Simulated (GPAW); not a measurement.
# MoS2: convergence and level of theory in optics

How far do the settings move the optical read-outs of MoS2? The cell comes from an older database entry, whose edges can differ from later determinations, mostly by under a per cent.

Main program and level: GPAW 26.7.0; DFT, PBE, plane-wave PAW (GPAW data sets), scalar-relativistic, RPA, optical limit.

This is a report of a sequence of runs, with most program output left out.

The database entry behind the starting cell differs from later determinations by our own check (about 0.3 % long), so it need not match the best structure at ambient conditions.

### Step 1. Set-up

The structure is hexagonal, space group P6_3/mmc (No. 194). The conventional cell has a = 3.169 Å, b = 3.169 Å, c = 12.324 Å, α = 90.00°, β = 90.00°, γ = 120.00°. Nearest to Mo lie 6 S at 2.41 Å. S has 3 Mo at 2.41 Å nearest. Farther neighbours and most contacts between anions are not listed.

As a file:

```
Mo S
1.0
     3.16900    0.00000    0.00000
    -1.58450    2.74443    0.00000
     0.00000    0.00000   12.32400
Mo S
2 4
Direct
  0.66667 0.33333 0.75000
  0.33333 0.66667 0.25000
  0.66667 0.33333 0.37700
  0.33333 0.66667 0.87700
  0.66667 0.33333 0.12300
  0.33333 0.66667 0.62300
```

### Step 2. Dielectric function, RPA

Transitions between filled and empty bands, summed over the zone, give the optical response, so mesh, band count and broadening shape it.

The induced potential is part of this response.

File df.py:

```python
from gpaw.response.df import DielectricFunction

df = DielectricFunction('full.gpw', frequencies={'type': 'nonlinear', 'domega0': 0.03, 'omega2': 8},
                        ecut=70,
                        eta=0.12,
                        nbands=83,
                        txt='df.txt')
for direction in ['x', 'z']:
    df.get_dielectric_function(xc='RPA', direction=direction, filename=f'df_{direction}.csv')
```

Run with:

```console
$ OMP_NUM_THREADS=1 python df.py
```

Elapsed: 94 s, on 1 thread of Arm Neoverse V1, shared host; peak memory 0.82 GiB.

This step gave:

```
electronic dielectric constant ε∞, mean over x, y and z (by symmetry where fewer were run) : 11.05
main peak of Im epsilon, first axis                                                        : 2.999 eV
```

The Im ε has structure finer than the step of the table below, so its rows give means over 0.5 eV, whole bins alone (the curve runs from 0 to 14.0 eV). Peaks (eV: height): E ∥ x 3.02: 23.1; E ∥ z 2.47: 4.79, 7.61: 4.46, 9.62: 7.43.

Values under the direct gap are tails of Lorentzian lines. The Im ε by photon energy; means over each step:

```
photon energy (eV)  E ∥ x   E ∥ z
               0.5  0.154  0.0305
               1.0  0.413  0.0737
               1.5   1.72   0.167
               2.0   5.70   0.650
               2.5   14.6    3.99
               3.0   21.9    3.78
               3.5   15.2    2.98
               4.0   14.0    2.96
               4.5   12.1    2.50
               5.0   9.70    2.32
               5.5   8.76    2.46
               6.0   6.53    2.70
               6.5   5.59    2.61
               7.0   4.63    3.15
               7.5   3.77    3.99
               8.0   2.72    3.53
               8.5   1.97    3.01
               9.0   2.51    4.10
               9.5   3.07    6.84
              10.0   3.91    7.09
              10.5   4.03    6.50
              11.0   3.95    5.65
              11.5   3.41    5.58
              12.0   2.83    4.51
              12.5   2.40    3.58
              13.0   2.40    2.87
              13.5   1.87    1.89
```

### Step 3. Scissors of 2 eV

The gap is opened by hand; the transitions move up and the static response falls.

Changes to df.py since step 2:

```diff
@@ -6,2 +6,3 @@
                         nbands=83,
+                        eshift=2,
                         txt='df.txt')
```

Run with:

```console
$ OMP_NUM_THREADS=1 python df.py
```

The job ended after 94 s (1 thread; peak memory 0.82 GiB).

This step gave:

```
electronic dielectric constant ε∞, mean over x, y and z (by symmetry where fewer were run) : 7.816
main peak of Im epsilon, first axis                                                        : 4.999 eV
```

The runs together, line E ∥ x. Im ε, E ∥ x against photon energy; read off at these points:

| photon energy (eV) | base run | scissors of 2 eV |
| --- | --- | --- |
| 0.000 | 0 | 0 |
| 0.250 | 0.0714 | 0.0150 |
| 0.500 | 0.151 | 0.0305 |
| 0.750 | 0.251 | 0.0469 |
| 1.000 | 0.395 | 0.0648 |
| 1.250 | 0.652 | 0.0849 |
| 1.500 | 1.42 | 0.108 |
| 1.750 | 3.41 | 0.136 |
| 2.000 | 4.99 | 0.170 |
| 2.250 | 9.46 | 0.214 |
| 2.500 | 14.9 | 0.272 |
| 2.750 | 20.7 | 0.356 |
| 3.000 | 23.1 | 0.488 |
| 3.250 | 19.2 | 0.736 |
| 3.500 | 14.4 | 1.50 |
| 3.750 | 13.5 | 3.49 |
| 4.000 | 14.5 | 5.09 |
| 4.250 | 13.8 | 9.59 |
| 4.500 | 11.8 | 15.1 |
| 4.750 | 11.0 | 21.0 |
| 5.000 | 9.20 | 23.4 |
| 5.250 | 9.42 | 19.6 |
| 5.500 | 8.97 | 14.7 |
| 5.750 | 7.36 | 13.7 |
| 6.000 | 6.50 | 14.6 |
| 6.250 | 5.86 | 13.9 |
| 6.500 | 5.76 | 11.9 |
| 6.750 | 5.07 | 11.1 |
| 7.000 | 4.48 | 9.28 |
| 7.250 | 4.22 | 9.47 |
| 7.500 | 3.71 | 9.02 |
| 7.750 | 3.53 | 7.42 |
| 8.000 | 2.64 | 6.54 |
| 8.250 | 2.06 | 5.90 |
| 8.500 | 1.88 | 5.79 |
| 8.750 | 2.12 | 5.10 |
| 9.000 | 2.38 | 4.53 |
| 9.250 | 3.12 | 4.26 |
| 9.500 | 2.81 | 3.73 |
| 9.750 | 3.70 | 3.55 |
| 10.000 | 3.91 | 2.67 |
| 10.250 | 3.89 | 2.08 |
| 10.500 | 4.07 | 1.90 |
| 10.591 | 4.19 | 1.97 |
| 10.750 | 3.96 | 2.14 |
| 11.000 | 3.88 | 2.41 |
| 11.250 | 4.12 | 3.12 |
| 11.500 | 3.37 | 2.83 |
| 11.750 | 2.76 | 3.68 |
| 12.000 | 2.88 | 3.92 |
| 12.250 | 2.68 | 3.91 |
| 12.500 | 2.34 | 4.07 |
| 12.750 | 2.35 | 3.97 |
| 13.000 | 2.48 | 3.88 |
| 13.250 | 2.23 | 4.14 |
| 13.500 | 1.78 | 3.39 |
| 13.750 | 1.83 | 2.79 |

ε∞ goes from 11.0 to 7.82 and the main peak goes from 3.00 to 5.00 eV, at about the same cost.

### Step 4. Scissors of 3 eV

Changes to df.py since step 3:

```diff
@@ -6,3 +6,3 @@
                         nbands=83,
-                        eshift=2,
+                        eshift=3,
                         txt='df.txt')
```

Run with:

```console
$ OMP_NUM_THREADS=1 python df.py
```

The job ended after 91 s (1 thread; peak memory 0.82 GiB).

Numbers from this step:

- electronic dielectric constant ε∞, mean over x, y and z (by symmetry where fewer were run): 6.935
- main peak of Im epsilon, first axis: 6.004 eV

The runs together, line E ∥ x. Im ε, E ∥ x against photon energy; read off at these points:

```csv
photon energy (eV),base run,scissors of 3 eV
0.000,0,0
0.250,0.0714,0.00894
0.500,0.151,0.0181
0.750,0.251,0.0275
1.000,0.395,0.0376
1.250,0.652,0.0484
1.500,1.42,0.0603
1.750,3.41,0.0737
2.000,4.99,0.0890
2.250,9.46,0.107
2.500,14.9,0.128
2.750,20.7,0.154
3.000,23.1,0.187
3.250,19.2,0.229
3.500,14.4,0.287
3.750,13.5,0.370
4.000,14.5,0.501
4.250,13.8,0.749
4.500,11.8,1.52
4.750,11.0,3.51
5.000,9.20,5.12
5.250,9.42,9.63
5.500,8.97,15.1
5.750,7.36,21.0
6.000,6.50,23.5
6.250,5.86,19.6
6.500,5.76,14.8
6.750,5.07,13.7
7.000,4.48,14.6
7.250,4.22,13.9
7.500,3.71,11.9
7.750,3.53,11.1
8.000,2.64,9.32
8.250,2.06,9.47
8.500,1.88,9.03
8.750,2.12,7.42
9.000,2.38,6.55
9.250,3.12,5.93
9.500,2.81,5.79
9.750,3.70,5.10
10.000,3.91,4.54
10.250,3.89,4.27
10.500,4.07,3.75
10.591,4.19,3.78
10.750,3.96,3.55
11.000,3.88,2.68
11.250,4.12,2.08
11.500,3.37,1.91
11.750,2.76,2.15
12.000,2.88,2.42
12.250,2.68,3.11
12.500,2.34,2.83
12.750,2.35,3.70
13.000,2.48,3.92
13.250,2.23,3.91
13.500,1.78,4.09
13.750,1.83,3.98
```

ε∞ goes from 11.0 to 6.93 and the main peak goes from 3.00 to 6.00 eV, at about the same cost.

### Step 5. ALDA kernel

The adiabatic LDA kernel adds short-range exchange and correlation to the response; in crystals it binds no excitons.

This step: DFT, PBE, plane-wave PAW (GPAW data sets), scalar-relativistic, linear-response TDDFT with the ALDA kernel, optical limit (GPAW 26.7.0).

File df.py:

```python
from gpaw.response.df import DielectricFunction

df = DielectricFunction('full.gpw', frequencies={'type': 'nonlinear', 'domega0': 0.03, 'omega2': 8},
                        ecut=70,
                        eta=0.12,
                        nbands=83,
                        txt='df.txt')
for direction in ['x', 'z']:
    df.get_dielectric_function(xc='ALDA', direction=direction, filename=f'df_{direction}.csv')
```

Run with:

```console
$ OMP_NUM_THREADS=1 python df.py
```

Wall time 2 min (1 thread); peak memory 1.7 GiB.

Numbers from this step:

| Property | Result |
| --- | --- |
| electronic dielectric constant ε∞, mean over x, y and z (by symmetry where fewer were run) | 11.42 |
| main peak of Im epsilon, first axis | 2.814 eV |

The runs together, line E ∥ x. The Im ε, E ∥ x by photon energy; read off at these points:

```csv
photon energy (eV),base run,ALDA kernel
0.000,0,0
0.250,0.0714,0.0762
0.500,0.151,0.162
0.750,0.251,0.269
1.000,0.395,0.426
1.250,0.652,0.708
1.500,1.42,1.55
1.750,3.41,3.76
2.000,4.99,5.70
2.250,9.46,10.8
2.500,14.9,17.1
2.750,20.7,22.5
2.819,21.9,23.2
3.000,23.1,22.6
3.250,19.2,17.7
3.500,14.4,13.7
3.750,13.5,13.5
4.000,14.5,14.8
4.250,13.8,14.1
4.500,11.8,12.3
4.750,11.0,11.3
5.000,9.20,9.57
5.250,9.42,9.89
5.500,8.97,9.25
5.750,7.36,7.51
6.000,6.50,6.64
6.250,5.86,5.85
6.500,5.76,5.67
6.750,5.07,4.95
7.000,4.48,4.45
7.250,4.22,4.20
7.500,3.71,3.67
7.750,3.53,3.39
8.000,2.64,2.50
8.250,2.06,1.99
8.500,1.88,1.83
8.750,2.12,2.12
9.000,2.38,2.43
9.250,3.12,3.27
9.500,2.81,2.99
9.750,3.70,3.96
10.000,3.91,4.10
10.250,3.89,4.08
10.500,4.07,4.28
10.591,4.19,4.39
10.750,3.96,4.10
11.000,3.88,4.07
11.250,4.12,4.27
11.500,3.37,3.41
11.750,2.76,2.85
12.000,2.88,2.97
12.250,2.68,2.74
12.500,2.34,2.39
12.750,2.35,2.43
13.000,2.48,2.54
13.250,2.23,2.25
13.500,1.78,1.81
13.750,1.83,1.89
```

ε∞ goes from 11.0 to 11.4 and the main peak goes from 3.00 to 2.81 eV, at 1.3 times the base run's time.

### Step 6. ALDA kernel with scissors of 0.5 eV

ALDA on top of RPA lets exchange and correlation respond too.

Changes to df.py since step 5:

```diff
@@ -6,2 +6,3 @@
                         nbands=83,
+                        eshift=0.5,
                         txt='df.txt')
```

Run with:

```console
$ OMP_NUM_THREADS=1 python df.py
```

Run time: 2 min. Hardware: 1 thread; peak memory 1.7 GiB.

Numbers from this step:

* electronic dielectric constant ε∞, mean over x, y and z (by symmetry where fewer were run): 10.24
* main peak of Im epsilon, first axis: 3.313 eV

The runs together, line E ∥ x. Im ε, E ∥ x against photon energy; read off at these points:

| photon energy (eV) | base run | ALDA kernel with scissors of 0.5 eV |
| --- | --- | --- |
| 0.000 | 0 | 0 |
| 0.250 | 0.0714 | 0.0461 |
| 0.500 | 0.151 | 0.0957 |
| 0.750 | 0.251 | 0.153 |
| 1.000 | 0.395 | 0.225 |
| 1.250 | 0.652 | 0.322 |
| 1.500 | 1.42 | 0.470 |
| 1.750 | 3.41 | 0.747 |
| 2.000 | 4.99 | 1.59 |
| 2.250 | 9.46 | 3.78 |
| 2.500 | 14.9 | 5.74 |
| 2.750 | 20.7 | 10.8 |
| 3.000 | 23.1 | 17.2 |
| 3.250 | 19.2 | 22.6 |
| 3.302 | 17.9 | 23.3 |
| 3.500 | 14.4 | 22.7 |
| 3.750 | 13.5 | 17.8 |
| 4.000 | 14.5 | 13.7 |
| 4.250 | 13.8 | 13.5 |
| 4.500 | 11.8 | 14.9 |
| 4.750 | 11.0 | 14.1 |
| 5.000 | 9.20 | 12.3 |
| 5.250 | 9.42 | 11.3 |
| 5.500 | 8.97 | 9.59 |
| 5.750 | 7.36 | 9.90 |
| 6.000 | 6.50 | 9.25 |
| 6.250 | 5.86 | 7.52 |
| 6.500 | 5.76 | 6.64 |
| 6.750 | 5.07 | 5.86 |
| 7.000 | 4.48 | 5.67 |
| 7.250 | 4.22 | 4.96 |
| 7.500 | 3.71 | 4.45 |
| 7.750 | 3.53 | 4.21 |
| 8.000 | 2.64 | 3.68 |
| 8.250 | 2.06 | 3.38 |
| 8.500 | 1.88 | 2.50 |
| 8.750 | 2.12 | 1.99 |
| 9.000 | 2.38 | 1.84 |
| 9.250 | 3.12 | 2.12 |
| 9.500 | 2.81 | 2.45 |
| 9.750 | 3.70 | 3.28 |
| 10.000 | 3.91 | 3.01 |
| 10.250 | 3.89 | 3.95 |
| 10.500 | 4.07 | 4.11 |
| 10.591 | 4.19 | 4.21 |
| 10.750 | 3.96 | 4.09 |
| 11.000 | 3.88 | 4.29 |
| 11.250 | 4.12 | 4.09 |
| 11.500 | 3.37 | 4.06 |
| 11.750 | 2.76 | 4.26 |
| 12.000 | 2.88 | 3.41 |
| 12.250 | 2.68 | 2.84 |
| 12.500 | 2.34 | 2.97 |
| 12.750 | 2.35 | 2.74 |
| 13.000 | 2.48 | 2.40 |
| 13.250 | 2.23 | 2.43 |
| 13.500 | 1.78 | 2.54 |
| 13.750 | 1.83 | 2.24 |

ε∞ goes from 11.0 to 10.2 and the main peak goes from 3.00 to 3.31 eV, at 1.3 times the base run's time. Kernel and scissors change together here, so their effects are mixed.

### Step 7. ALDA kernel with scissors of 1 eV

Changes to df.py since step 6:

```diff
@@ -6,3 +6,3 @@
                         nbands=83,
-                        eshift=0.5,
+                        eshift=1,
                         txt='df.txt')
```

Run with:

```console
$ OMP_NUM_THREADS=1 python df.py
```

Wall time 2 min (1 thread); peak memory 1.7 GiB.

This step gave:

- electronic dielectric constant ε∞, mean over x, y and z (by symmetry where fewer were run): 9.328
- main peak of Im epsilon, first axis: 3.815 eV

The runs together, line E ∥ x. The Im ε, E ∥ x by photon energy; read off at these points:

| photon energy (eV) | base run | ALDA kernel with scissors of 1 eV |
| --- | --- | --- |
| 0.00 | 0 | 0 |
| 0.50 | 0.151 | 0.0626 |
| 1.00 | 0.395 | 0.139 |
| 1.50 | 1.42 | 0.257 |
| 2.00 | 4.99 | 0.495 |
| 2.50 | 14.9 | 1.61 |
| 3.00 | 23.1 | 5.78 |
| 3.50 | 14.4 | 17.2 |
| 3.81 | 13.3 | 23.3 |
| 4.00 | 14.5 | 22.8 |
| 4.50 | 11.8 | 13.7 |
| 5.00 | 9.20 | 14.8 |
| 5.50 | 8.97 | 12.3 |
| 6.00 | 6.50 | 9.61 |
| 6.50 | 5.76 | 9.26 |
| 7.00 | 4.48 | 6.65 |
| 7.50 | 3.71 | 5.68 |
| 8.00 | 2.64 | 4.48 |
| 8.50 | 1.88 | 3.69 |
| 9.00 | 2.38 | 2.51 |
| 9.50 | 2.81 | 1.85 |
| 10.00 | 3.91 | 2.45 |
| 10.50 | 4.07 | 3.01 |
| 10.59 | 4.19 | 3.33 |
| 11.00 | 3.88 | 4.11 |
| 11.50 | 3.37 | 4.29 |
| 12.00 | 2.88 | 4.08 |
| 12.50 | 2.34 | 3.41 |
| 13.00 | 2.48 | 2.97 |
| 13.50 | 1.78 | 2.40 |

ε∞ goes from 11.0 to 9.33 and the main peak goes from 3.00 to 3.81 eV, at 1.3 times the base run's time. Kernel and scissors change together here, so their effects are mixed.

### Step 8. Cost and result

Times are for 1 thread of Arm Neoverse V1, shared host. The series side by side:

| no. | run | electronic dielectric constant ε∞, mean over x, y and z (by symmetry where fewer were run) | main peak of Im epsilon, first axis (eV) | time | memory (GiB) |
| --- | --- | --- | --- | --- | --- |
| 1 | dielectric function, RPA | 11.05 | 2.999 | 94 s | 0.82 |
| 2 | scissors of 2 eV | 7.816 | 4.999 | 94 s | 0.82 |
| 3 | scissors of 3 eV | 6.935 | 6.004 | 91 s | 0.82 |
| 4 | ALDA kernel | 11.42 | 2.814 | 2 min | 1.7 |
| 5 | ALDA kernel with scissors of 0.5 eV | 10.24 | 3.313 | 2 min | 1.7 |
| 6 | ALDA kernel with scissors of 1 eV | 9.328 | 3.815 | 2 min | 1.7 |

### Step 9. What came out

```
electronic dielectric constant ε∞, mean over x, y and z (by symmetry where fewer were run) (RPA) : 11.0
main peak of Im epsilon, first axis                                                              : 3.00 eV
```

ε∞ moves most in “scissors of 3 eV” (-37 %), “scissors of 2 eV” (-29 %) and “ALDA kernel with scissors of 1 eV” (-16 %). Local fields change the static value along x from 14.62 to 13.63 (-7 %). Across the runs of step 8 the electronic dielectric constant ε∞, mean over x, y and z (by symmetry where fewer were run) runs from 6.93 (scissors of 3 eV) to 11.4 (ALDA kernel). In the base spectrum excitons and phonon-assisted transitions are missing; PBE gaps are as a rule too small, which pulls the onset down and ε∞ up. The sum runs over mesh points, so small or evenly spaced maxima can still be ripples of the mesh. In this version of GPAW the matrix elements of the optical limit are incomplete, which can lower ε − 1 by up to a tenth where first-row anions or d states rule, and shift it by more in d metals.

[Machine, clock and banner lines and Python warnings are left out of the logs.]

[Logs are printed without paths, hosts, clocks, repeated set-up lines and the standing remarks that a program may print on its own settings, such as how far it seeks lower states.]

[Hosts, paths, dates, database ids (printed as entryN), source tags and the programs' standing remarks are cut or masked in the printed files.]
